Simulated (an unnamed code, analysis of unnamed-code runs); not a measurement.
# Migration in Li5SbO5 (C2/m): V_Li hop (2.7 Å), charge −1, part 2 of 3

Aim: the barrier of one jump in Li5SbO5 (C2/m) at charge −1: V_Li hop (2.7 Å). The model is a cell of 44 host atoms with 1 Li taken out; Li is the atom that moves.

unnamed code; plane-wave PAW DFT, PBEsol; nudged elastic band between two relaxed defect structures at fixed charge in a uniform background.

So far: Set-up; Relaxation of the start point, charge −1; Relaxation of the end point, charge −1.

**4. Nudged elastic band, charge −1**

5 movable images are laid between the ends on straight lines. Each image feels the true force across the path and a spring force along it. The highest image is set to climb to the top of the path.

This step: plane-wave PAW DFT, PBEsol; nudged elastic band between two relaxed defect structures at fixed charge in a uniform background.

Input file qm1.neb/input.yaml:

```yaml
crystal:
  lattice:
    - [-1.88092548, 4.02857629, 5.48682517]
    - [7.79159554, 0.0, 5.48255517]
    - [9.67252101, 4.02857629, -0.00426999]
  atoms:
    - { symbol: Li, position: [0.19567659, 0.45512677, 0.32139069] }
    - { symbol: Li, position: [0.18524297, 0.46761697, 0.81430181] }
    - { symbol: Li, position: [0.68783563, 0.97605478, 0.31528606] }
    - { symbol: Li, position: [0.67245813, 0.99108574, 0.79441524] }
    - { symbol: Li, position: [0.24778997, 0.25243706, 0.24529119] }
    - { symbol: Li, position: [0.24362429, 0.25592416, 0.74211311] }
    - { symbol: Li, position: [0.75742281, 0.74547762, 0.25930017] }
    - { symbol: Li, position: [0.75180969, 0.7471774, 0.75704369] }
    - { symbol: Li, position: [0.09059582, 0.77721441, 0.41410006] }
    - { symbol: Li, position: [0.08262084, 0.77403709, 0.92000216] }
    - { symbol: Li, position: [0.58514815, 0.2753731, 0.91203331] }
    - { symbol: Li, position: [0.4224054, 0.70787823, 0.09961071] }
    - { symbol: Li, position: [0.41543717, 0.72766159, 0.58760163] }
    - { symbol: Li, position: [0.91043115, 0.22420139, 0.08815659] }
    - { symbol: Li, position: [0.90119921, 0.22329469, 0.5809894] }
    - { symbol: Li, position: [0.31586958, 0.02251522, 0.18670375] }
    - { symbol: Li, position: [0.31126358, 0.02552305, 0.68383469] }
    - { symbol: Li, position: [0.81396368, 0.5324864, 0.18866125] }
    - { symbol: Li, position: [0.81540782, 0.53535077, 0.68489746] }
    - { symbol: Sb, position: [0.00050272, -0.00108802, 0.00037831] }
    - { symbol: Sb, position: [-0.00154144, -0.00043464, 0.50039252] }
    - { symbol: Sb, position: [0.50055383, 0.4975833, 0.00243201] }
    - { symbol: Sb, position: [0.49984828, 0.49866286, 0.50009964] }
    - { symbol: O, position: [0.32107403, 0.50060062, 0.13909121] }
    - { symbol: O, position: [0.33913792, 0.49225526, 0.6558768] }
    - { symbol: O, position: [0.84347212, 0.98318155, 0.16213068] }
    - { symbol: O, position: [0.86110867, 0.95861192, 0.68134752] }
    - { symbol: O, position: [0.26163452, 0.77455692, 0.23870605] }
    - { symbol: O, position: [0.27236507, 0.77089674, 0.72883523] }
    - { symbol: O, position: [0.75144028, 0.22741083, 0.24917791] }
    - { symbol: O, position: [0.73757142, 0.22517485, 0.76324603] }
    - { symbol: O, position: [0.41320497, 0.2672404, 0.07057969] }
    - { symbol: O, position: [0.39726982, 0.27368396, 0.5782379] }
    - { symbol: O, position: [0.93464879, 0.74749688, 0.09749947] }
    - { symbol: O, position: [0.93062517, 0.7528452, 0.58684791] }
    - { symbol: O, position: [0.06827268, 0.24563499, 0.41222424] }
    - { symbol: O, position: [0.0692297, 0.2482112, 0.90822396] }
    - { symbol: O, position: [0.58951181, 0.72839543, 0.43347033] }
    - { symbol: O, position: [0.58930411, 0.72778316, 0.93237112] }
    - { symbol: O, position: [0.15796543, 0.01903466, 0.33596179] }
    - { symbol: O, position: [0.15549982, 0.01697563, 0.83774323] }
    - { symbol: O, position: [0.66473778, 0.5208451, 0.34298071] }
    - { symbol: O, position: [0.66415982, 0.51091512, 0.84449758] }
total_charge: -1
basis:
  ecutwfc: 420
  xc_grid: 2
hamiltonian:
  xc: pbesol
kpoints:
  mp_grid: { grid: [1, 1, 1], shift: [0.25, 0.25, 0.25] }
scf:
  occupations: { method: fixed }
  max_iter: 60
output:
  forces: true
neb:
  images: 5
  f_tol: 0.05
  climbing: true
  initial_path: linear
  max_iterations: 45
  order_check: true
  final_atoms:
    - { symbol: Li, position: [0.17159632, 0.47439136, 0.30380811] }
    - { symbol: Li, position: [0.18531143, 0.47890072, 0.81371696] }
[... 4 atom lines left out ...]
    - { symbol: Li, position: [0.7645387, 0.74493775, 0.23469046] }
[... 4 atom lines left out ...]
    - { symbol: Li, position: [0.43117805, 0.72371355, 0.0820906] }
[... 2 atom lines left out ...]
    - { symbol: Li, position: [0.91643299, 0.23849132, 0.56708614] }
[... 2 atom lines left out ...]
    - { symbol: Li, position: [0.59042946, 0.2843497, 0.40823147] }
[... 2 atom lines left out ...]
    - { symbol: Sb, position: [0.0009357, 0.00090159, 0.49751673] }
    - { symbol: Sb, position: [0.50120032, 0.50063343, -0.00216509] }
[... 1 atom line left out ...]
    - { symbol: O, position: [0.34608997, 0.48632405, 0.15971889] }
[... 2 atom lines left out ...]
    - { symbol: O, position: [0.83852849, 0.99408672, 0.65207282] }
[... 2 atom lines left out ...]
    - { symbol: O, position: [0.7529367, 0.24220922, 0.24573828] }
[... 5 atom lines left out ...]
    - { symbol: O, position: [0.10814564, 0.21155737, 0.43893082] }
[... 2 atom lines left out ...]
    - { symbol: O, position: [0.56030908, 0.75952917, 0.89100531] }
[... 2 atom lines left out ...]
    - { symbol: O, position: [0.65972919, 0.51944166, 0.33923373] }
    - { symbol: O, position: [0.65873825, 0.51547339, 0.83713849] }
```

On the command line:

```console
$ dft run input.yaml --threads 4 --pin off --max-ram 7536MiB --backend cpu --events-out ev --progress --plain --runs-dir out
```

Numbers of over 12 decimals in the logs are rounded to 6 here.

Output:

```text
[...]
Warning: neb: disabling space-group detection — the band's intermediate images generally break the endpoint symmetry, so the full k-mesh is solved, and no spatial operation symmetrises the density, except that a semilocal band can use its path's symmetry [...]
[...]
parallel-image band execution: 4 concurrent image workers
NEB image 0
Crystal: 43 atoms, lattice volume = 427.540 Å³
Basis set: ecut = 420 eV, 8367 PW (Γ), exchange–correlation on 96×128×144 points (8 copies of the dense FFT grid, shifted against one another)
Bands: 162, of which v1, the nominal top of the filled ones, is band 119 counted from 1 (118 counted from 0)
Symmetry: 1 space group operations
k-points: 1
[...]
SCF iter   1: F=—  HF=-40730.628323 eV  |F-HF|=—  |Δ(HF+E_count)|=         —  Δρ=2.00e-2  dr2=1.31e0  ethr=1.77e-3  ⟨swp⟩=5.0  Hψ=519  notcnv=0  defer=41
[...]
SCF iter  10: F=-40730.198866 eV  HF=-40730.198866 eV  |F-HF|=3.95e-8  |Δ(HF+E_count)|=   5.32e-7  Δρ=5.15e-6  dr2=9.49e-8  ethr=4.20e-11  ⟨swp⟩=4.0  Hψ=470  notcnv=0
SCF 1 converged in 10 iterations: F = -40730.198866 eV  dr2 = 9.49e-8
[...]
NSCF: frozen V_eff on 1 k-points
NEB image 6
SCF iter   1: F=—  HF=-40730.418989 eV  |F-HF|=—  |Δ(HF+E_count)|=         —  Δρ=1.99e-2  dr2=1.30e0  ethr=1.77e-3  ⟨swp⟩=4.0  Hψ=543  notcnv=0  defer=41
[...]
SCF iter  10: F=-40729.993399 eV  HF=-40729.993399 eV  |F-HF|=2.94e-8  |Δ(HF+E_count)|=   4.82e-7  Δρ=5.12e-6  dr2=9.11e-8  ethr=4.20e-11  ⟨swp⟩=4.0  Hψ=484  notcnv=0
SCF 2 converged in 10 iterations: F = -40729.993399 eV  dr2 = 9.11e-8
[...]
NEB end point (image 0): max|allowed force component| = 5.965e-3 eV/Å (the criterion of neb.relax_end_points is 1.000e-2)
NEB end point (image 6): max|allowed force component| = 1.868e-2 eV/Å (the criterion of neb.relax_end_points is 1.000e-2)
NEB image 1
SCF iter   1: F=—  HF=-40730.234160 eV  |F-HF|=—  |Δ(HF+E_count)|=         —  Δρ=1.99e-2  dr2=1.30e0  ethr=1.77e-3  ⟨swp⟩=5.0  Hψ=519  notcnv=0  defer=41
[...]
SCF iter  11: F=-40729.806285 eV  HF=-40729.806285 eV  |F-HF|=1.62e-8  |Δ(HF+E_count)|=  1.46e-10  Δρ=1.21e-6  dr2=6.97e-9  ethr=4.20e-11  ⟨swp⟩=4.0  Hψ=417  notcnv=0
SCF 3 converged in 11 iterations: F = -40729.806285 eV  dr2 = 6.97e-9
NEB image 2
SCF iter   1: F=—  HF=-40729.261100 eV  |F-HF|=—  |Δ(HF+E_count)|=         —  Δρ=1.99e-2  dr2=1.31e0  ethr=1.77e-3  ⟨swp⟩=5.0  Hψ=532  notcnv=0  defer=41
[...]
SCF iter  11: F=-40728.832898 eV  HF=-40728.832898 eV  |F-HF|=1.94e-8  |Δ(HF+E_count)|=   1.99e-8  Δρ=1.32e-6  dr2=8.18e-9  ethr=4.20e-11  ⟨swp⟩=2.0  Hψ=469  notcnv=0
SCF 4 converged in 11 iterations: F = -40728.832898 eV  dr2 = 8.18e-9
NEB image 3
SCF iter   1: F=—  HF=-40728.630025 eV  |F-HF|=—  |Δ(HF+E_count)|=         —  Δρ=1.99e-2  dr2=1.32e0  ethr=1.77e-3  ⟨swp⟩=5.0  Hψ=495  notcnv=0  defer=41
[...]
SCF iter  11: F=-40728.201790 eV  HF=-40728.201790 eV  |F-HF|=1.92e-8  |Δ(HF+E_count)|=   4.99e-8  Δρ=2.11e-6  dr2=1.91e-8  ethr=4.20e-11  ⟨swp⟩=2.0  Hψ=449  notcnv=0
SCF 5 converged in 11 iterations: F = -40728.201790 eV  dr2 = 1.91e-8
NEB image 4
SCF iter   1: F=—  HF=-40729.181498 eV  |F-HF|=—  |Δ(HF+E_count)|=         —  Δρ=1.99e-2  dr2=1.30e0  ethr=1.77e-3  ⟨swp⟩=5.0  Hψ=532  notcnv=0  defer=41
[...]
SCF iter  11: F=-40728.754900 eV  HF=-40728.754900 eV  |F-HF|=1.87e-8  |Δ(HF+E_count)|=   2.00e-8  Δρ=1.26e-6  dr2=7.36e-9  ethr=4.20e-11  ⟨swp⟩=2.0  Hψ=465  notcnv=0
SCF 6 converged in 11 iterations: F = -40728.754900 eV  dr2 = 7.36e-9
NEB image 5
SCF iter   1: F=—  HF=-40730.074520 eV  |F-HF|=—  |Δ(HF+E_count)|=         —  Δρ=1.98e-2  dr2=1.29e0  ethr=1.77e-3  ⟨swp⟩=5.0  Hψ=519  notcnv=0  defer=41
[...]
SCF iter  10: F=-40729.649783 eV  HF=-40729.649783 eV  |F-HF|=4.60e-8  |Δ(HF+E_count)|=   4.82e-7  Δρ=5.19e-6  dr2=9.40e-8  ethr=4.20e-11  ⟨swp⟩=4.0  Hψ=483  notcnv=0
SCF 7 converged in 10 iterations: F = -40729.649783 eV  dr2 = 9.40e-8
NEB iter   1: max|band force component| = 7.000e0 eV/Å  barrier→ = 1.9971 eV  barrier← = 1.7916 eV  Δτ_max = 0.0811 Å  (74 SCF iters)
NEB image 1
[...]
iter 1 solved again at ethr=1.13e-5 eV; its pass at ethr=3.10e-3 eV (dr2=2.69e-2 eV) is discarded
[...]
SCF iter   8: F=-40729.926056 eV  HF=-40729.926056 eV  |F-HF|=3.17e-8  |Δ(HF+E_count)|=   3.56e-8  Δρ=3.81e-6  dr2=6.06e-8  ethr=4.20e-11  ⟨swp⟩=3.0  Hψ=561  notcnv=0
SCF 8 converged in 8 iterations: F = -40729.926056 eV  dr2 = 6.06e-8
NEB image 2
[...]
SCF iter   9: F=-40729.312072 eV  HF=-40729.312072 eV  |F-HF|=8.77e-9  |Δ(HF+E_count)|=   1.25e-7  Δρ=2.58e-6  dr2=2.70e-8  ethr=4.20e-11  ⟨swp⟩=4.0  Hψ=479  notcnv=0
SCF 9 converged in 9 iterations: F = -40729.312072 eV  dr2 = 2.70e-8
NEB image 3
[...]
SCF iter   9: F=-40728.895551 eV  HF=-40728.895551 eV  |F-HF|=1.45e-8  |Δ(HF+E_count)|=   1.67e-7  Δρ=2.94e-6  dr2=3.55e-8  ethr=4.20e-11  ⟨swp⟩=4.0  Hψ=482  notcnv=0
SCF 10 converged in 9 iterations: F = -40728.895551 eV  dr2 = 3.55e-8
NEB image 4
[...]
SCF iter   9: F=-40729.174272 eV  HF=-40729.174272 eV  |F-HF|=1.29e-8  |Δ(HF+E_count)|=   1.18e-7  Δρ=2.45e-6  dr2=2.54e-8  ethr=4.20e-11  ⟨swp⟩=4.0  Hψ=477  notcnv=0
SCF 11 converged in 9 iterations: F = -40729.174272 eV  dr2 = 2.54e-8
NEB image 5
[...]
SCF iter   8: F=-40729.747244 eV  HF=-40729.747244 eV  |F-HF|=1.08e-8  |Δ(HF+E_count)|=   9.60e-8  Δρ=4.98e-6  dr2=9.40e-8  ethr=4.20e-11  ⟨swp⟩=4.0  Hψ=484  notcnv=0
SCF 12 converged in 8 iterations: F = -40729.747244 eV  dr2 = 9.40e-8
NEB iter   2: max|band force component| = 3.640e0 eV/Å  barrier→ = 1.3033 eV  barrier← = 1.0978 eV  Δτ_max = 0.1358 Å  (43 SCF iters)
NEB image 1
[...]
SCF iter   9: F=-40730.048201 eV  HF=-40730.048201 eV  |F-HF|=6.96e-9  |Δ(HF+E_count)|=   9.90e-8  Δρ=2.29e-6  dr2=2.03e-8  ethr=4.20e-11  ⟨swp⟩=4.0  Hψ=448  notcnv=0
SCF 13 converged in 9 iterations: F = -40730.048201 eV  dr2 = 2.03e-8
NEB image 2
[...]
SCF iter   9: F=-40729.620222 eV  HF=-40729.620222 eV  |F-HF|=3.61e-9  |Δ(HF+E_count)|=   1.12e-7  Δρ=2.91e-6  dr2=3.04e-8  ethr=4.20e-11  ⟨swp⟩=4.0  Hψ=460  notcnv=0
SCF 14 converged in 9 iterations: F = -40729.620222 eV  dr2 = 3.04e-8
NEB image 3
[...]
SCF iter   8: F=-40729.229029 eV  HF=-40729.229029 eV  |F-HF|=6.55e-8  |Δ(HF+E_count)|=   1.14e-8  Δρ=4.66e-6  dr2=9.05e-8  ethr=4.20e-11  ⟨swp⟩=3.0  Hψ=568  notcnv=0
[...]
SCF 99 converged in 9 iterations: F = -40729.412001 eV  dr2 = 3.10e-8
NEB point between images 3 and 4
[...]
SCF iter   9: F=-40729.387732 eV  HF=-40729.387732 eV  |F-HF|=2.14e-8  |Δ(HF+E_count)|=   2.30e-7  Δρ=2.68e-6  dr2=3.04e-8  ethr=4.20e-11  ⟨swp⟩=4.0  Hψ=458  notcnv=0
SCF 100 converged in 9 iterations: F = -40729.387732 eV  dr2 = 3.04e-8
NEB point between images 4 and 5
[...]
SCF iter   9: F=-40729.820361 eV  HF=-40729.820361 eV  |F-HF|=1.21e-8  |Δ(HF+E_count)|=   2.49e-7  Δρ=3.56e-6  dr2=4.78e-8  ethr=4.20e-11  ⟨swp⟩=4.0  Hψ=463  notcnv=0
SCF 101 converged in 9 iterations: F = -40729.820361 eV  dr2 = 4.78e-8
NEB point between images 5 and 6
[...]
SCF iter   9: F=-40729.982405 eV  HF=-40729.982405 eV  |F-HF|=1.82e-8  |Δ(HF+E_count)|=   8.90e-8  Δρ=2.02e-6  dr2=1.82e-8  ethr=4.20e-11  ⟨swp⟩=4.0  Hψ=465  notcnv=0
SCF 102 converged in 9 iterations: F = -40729.982405 eV  dr2 = 1.82e-8
NEB point between images 0 and 1
[...]
SCF iter   9: F=-40730.185847 eV  HF=-40730.185847 eV  |F-HF|=3.80e-8  |Δ(HF+E_count)|=   5.03e-8  Δρ=2.97e-6  dr2=3.56e-8  ethr=4.20e-11  ⟨swp⟩=3.0  Hψ=555  notcnv=0
SCF 103 converged in 9 iterations: F = -40730.185847 eV  dr2 = 3.56e-8
NEB point between images 0 and 1
[...]
SCF iter   7: F=-40730.154724 eV  HF=-40730.154724 eV  |F-HF|=8.44e-8  |Δ(HF+E_count)|=   1.39e-7  Δρ=5.25e-6  dr2=9.99e-8  ethr=4.20e-11  ⟨swp⟩=3.0  Hψ=559  notcnv=0
SCF 104 converged in 7 iterations: F = -40730.154724 eV  dr2 = 9.99e-8
NEB point between images 2 and 3
[...]
SCF iter   8: F=-40729.538407 eV  HF=-40729.538407 eV  |F-HF|=1.99e-8  |Δ(HF+E_count)|=   2.42e-7  Δρ=4.81e-6  dr2=8.92e-8  ethr=4.20e-11  ⟨swp⟩=4.0  Hψ=482  notcnv=0
SCF 105 converged in 8 iterations: F = -40729.538407 eV  dr2 = 8.92e-8
NEB point between images 2 and 3
[...]
SCF iter   9: F=-40729.329624 eV  HF=-40729.329623 eV  |F-HF|=8.60e-8  |Δ(HF+E_count)|=   2.68e-7  Δρ=3.68e-6  dr2=5.84e-8  ethr=4.20e-11  ⟨swp⟩=3.0  Hψ=592  notcnv=0
SCF 106 converged in 9 iterations: F = -40729.329624 eV  dr2 = 5.84e-8
NEB iter  17: max|band force component| = 4.122e-2 eV/Å  barrier→ = 0.8965 eV  barrier← = 0.6911 eV  CI = image 3  CI's point: of a kind that is not told: the force calls were inconclusive, a negative curvature could not be distinguished from the path's own, the only one lies far off the path, or fixed occupations may fill a level only in part  Δτ_max = 0.0000 Å  (316 SCF iters)
SCF converged after 7 iterations
Free energy (F): -40729.302324 eV
[...]
Internal energy: -40729.302324 eV  (E = F + TS)
E sigma→0 (E₀):  -40729.302324 eV
Fermi energy:    4.813160 eV
[...]
--- Forces (eV/Å), atoms counted from 1 ---
  atom   1  Li    -0.00014833    -0.00048071     0.00172666
  atom   2  Li     0.00044866     0.00092427     0.00017561
  [... 9 atoms left out ...]
  atom  12  Li    -0.00079226    -0.00245636    -0.00018794
  [... 2 atoms left out ...]
  atom  15  Li    -0.00242228     0.00189737     0.00170095
  [... 2 atoms left out ...]
  atom  18  Li    -0.00135636    -0.01590172    -0.00194288
  [... 3 atoms left out ...]
  atom  22  Sb    -0.00140544     0.00178832    -0.00214333
  [... 1 atom left out ...]
  atom  24  O      0.00005789    -0.00081171    -0.00065818
  [... 2 atoms left out ...]
  atom  27  O     -0.00040472     0.00445962    -0.00203749
  [... 2 atoms left out ...]
  atom  30  O      0.00344217     0.00487136    -0.00100842
  [... 5 atoms left out ...]
  atom  36  O     -0.00136790     0.00162343     0.00134625
  [... 2 atoms left out ...]
  atom  39  O      0.00036267     0.00213893    -0.00119505
  [... 2 atoms left out ...]
  atom  42  O      0.00158918     0.01122190     0.00347483
  [... 1 atom left out ...]
  max |Σ_I F_I| component: 1.49e-5 eV/Å
--- Band table (eV) ---
[...]
this run last wrote the band of iteration 17 to <dir>; this run last wrote the band within `neb.f_tol` of iteration 16 to <dir>
--- NEB band (7 images, 17 band iterations, 885 SCF iterations) ---
  forward barrier  = 0.896543 eV
  backward barrier = 0.691076 eV
  climbing image's point = of a kind that is not told: the force calls were inconclusive, a negative curvature could not be distinguished from the path's own, the only one lies far off the path, or fixed occupations may fill a level only in part (lowest [...]
  energies are F+E_penalty+E_count in eV, relative to image 0
  image     s (Å)  Δ vs image 0  max|band force component| (eV/Å)
      0    0.0000      0.000000                                 —
      1    0.6258      0.058698                          4.122e-2
      2    1.2516      0.512447                          3.257e-2
  *   3    1.8795      0.896543                          1.590e-2
      4    2.4402      0.601199                          3.876e-2
      5    3.0006      0.241454                          2.892e-2
      6    3.5614      0.205467                                 —
  climbing-image geometry (image 3):
  cell:  # Å, volume = 427.5399 Å³
    - [-1.88092548, 4.02857629, 5.48682517]
    - [7.79159554, 0.0, 5.48255517]
    - [9.67252101, 4.02857629, -0.00426999]
  atoms:
    - { symbol: Li, position: [0.185398, 0.460554, 0.314488] }
    - { symbol: Li, position: [0.183593, 0.476195, 0.813643] }
    - { symbol: Li, position: [0.687664, 0.968868, 0.315518] }
    - { symbol: Li, position: [0.689717, 0.970081, 0.816847] }
    - { symbol: Li, position: [0.259112, 0.241507, 0.258837] }
    - { symbol: Li, position: [0.240506, 0.267157, 0.736815] }
    - { symbol: Li, position: [0.774589, 0.741119, 0.244713] }
    - { symbol: Li, position: [0.740404, 0.761551, 0.745414] }
    - { symbol: Li, position: [0.086584, 0.777733, 0.413163] }
    - { symbol: Li, position: [0.084510, 0.772058, 0.917870] }
    - { symbol: Li, position: [0.587324, 0.270489, 0.913032] }
    - { symbol: Li, position: [0.404365, 0.742250, 0.075185] }
    - { symbol: Li, position: [0.413886, 0.723395, 0.586197] }
    - { symbol: Li, position: [0.913451, 0.227885, 0.085741] }
    - { symbol: Li, position: [0.921116, 0.222496, 0.585569] }
    - { symbol: Li, position: [0.322365, 0.018458, 0.190006] }
    - { symbol: Li, position: [0.318875, 0.041591, 0.679304] }
    - { symbol: Li, position: [0.694623, 0.397740, 0.285579] }
    - { symbol: Li, position: [0.812083, 0.538647, 0.681212] }
    - { symbol: Sb, position: [0.002542, 0.004776, -0.002487] }
    - { symbol: Sb, position: [0.003923, -0.006311, 0.501817] }
    - { symbol: Sb, position: [0.497018, 0.499535, -0.005301] }
    - { symbol: Sb, position: [0.499432, 0.502264, 0.500225] }
    - { symbol: O, position: [0.344014, 0.490907, 0.152500] }
    - { symbol: O, position: [0.332587, 0.496425, 0.653283] }
    - { symbol: O, position: [0.848992, 0.979475, 0.165566] }
    - { symbol: O, position: [0.849127, 0.982987, 0.661138] }
    - { symbol: O, position: [0.270762, 0.784037, 0.228346] }
    - { symbol: O, position: [0.243694, 0.722590, 0.756470] }
    - { symbol: O, position: [0.761740, 0.245172, 0.237601] }
    - { symbol: O, position: [0.731789, 0.227623, 0.769070] }
    - { symbol: O, position: [0.425487, 0.252267, 0.083865] }
    - { symbol: O, position: [0.393014, 0.285248, 0.570810] }
    - { symbol: O, position: [0.940695, 0.756438, 0.087616] }
    - { symbol: O, position: [0.914637, 0.765818, 0.574274] }
    - { symbol: O, position: [0.097644, 0.215142, 0.435788] }
    - { symbol: O, position: [0.066896, 0.255812, 0.905128] }
    - { symbol: O, position: [0.584916, 0.729812, 0.436429] }
    - { symbol: O, position: [0.564704, 0.747494, 0.908471] }
    - { symbol: O, position: [0.164948, 0.011224, 0.341164] }
    - { symbol: O, position: [0.155396, 0.027277, 0.830727] }
    - { symbol: O, position: [0.674031, 0.519189, 0.352394] }
    - { symbol: O, position: [0.657626, 0.517526, 0.836018] }
```

Wall time 7.2 min (4 threads of Arm Neoverse V1, shared host); peak memory 2.2 GiB; 21 min of CPU time.

Reading the cycles: dr2 is the Hartree energy of the density residual (eV), the measure of convergence; HF is the Harris–Foulkes estimate of the energy, which meets the free energy F at convergence.

The path, image by image:

| image | path (Å) | energy (eV) | Li18: x, y, z (Å) |
| --- | --- | --- | --- |
| 0 | 0.000 | 0.0000 | 4.443, 4.039, 7.385 |
| 1 | 0.626 | 0.0587 | 4.343, 4.026, 7.123 |
| 2 | 1.252 | 0.5124 | 4.401, 3.979, 6.564 |
| 3 | 1.880 | 0.8965 | 4.555, 3.949, 5.991 |
| 4 | 2.440 | 0.6012 | 4.706, 3.987, 5.483 |
| 5 | 3.001 | 0.2415 | 4.910, 4.019, 5.003 |
| 6 | 3.561 | 0.2055 | 5.054, 4.023, 4.797 |

This step gave:

```
free energy      : -40729.3023 eV
barrier forward  : 0.8965 eV
barrier backward : 0.6911 eV
end less start   : 0.2055 eV
hop length       : 2.659 Å
```

Track of the atom that was set to move:

| image | x (Å) | y (Å) | z (Å) | nearest neighbour | distance (Å) |
| --- | --- | --- | --- | --- | --- |
| 0 | 4.443 | 4.039 | 7.385 | O | 1.9 |
| 1 | 4.343 | 4.026 | 7.123 | O | 1.877 |
| 2 | 4.401 | 3.979 | 6.564 | O | 1.762 |
| 3 | 4.555 | 3.949 | 5.991 | O | 1.732 |
| 4 | 4.706 | 3.987 | 5.483 | O | 1.786 |
| 5 | 4.91 | 4.019 | 5.003 | O | 1.9 |
| 6 | 5.054 | 4.023 | 4.797 | O | 1.964 |

The band met its tolerance of 0.05 eV/Å after 17 iterations, with image 3 on top (the start counts as 0). Li18, which moves farthest between the ends, has 4 O at 1.90 to 2.02 Å nearest at the start and 2 O at 1.73 to 1.84 Å at the top.

(Part 2 of 3 ends here.)

[Logs are printed without paths, hosts, clocks, repeated set-up lines and the standing remarks that a program may print on its own settings, such as how far it seeks lower states.]

[Hosts, paths, dates, database ids (printed as entryN), source tags and the programs' standing remarks are cut or masked in the printed files.]
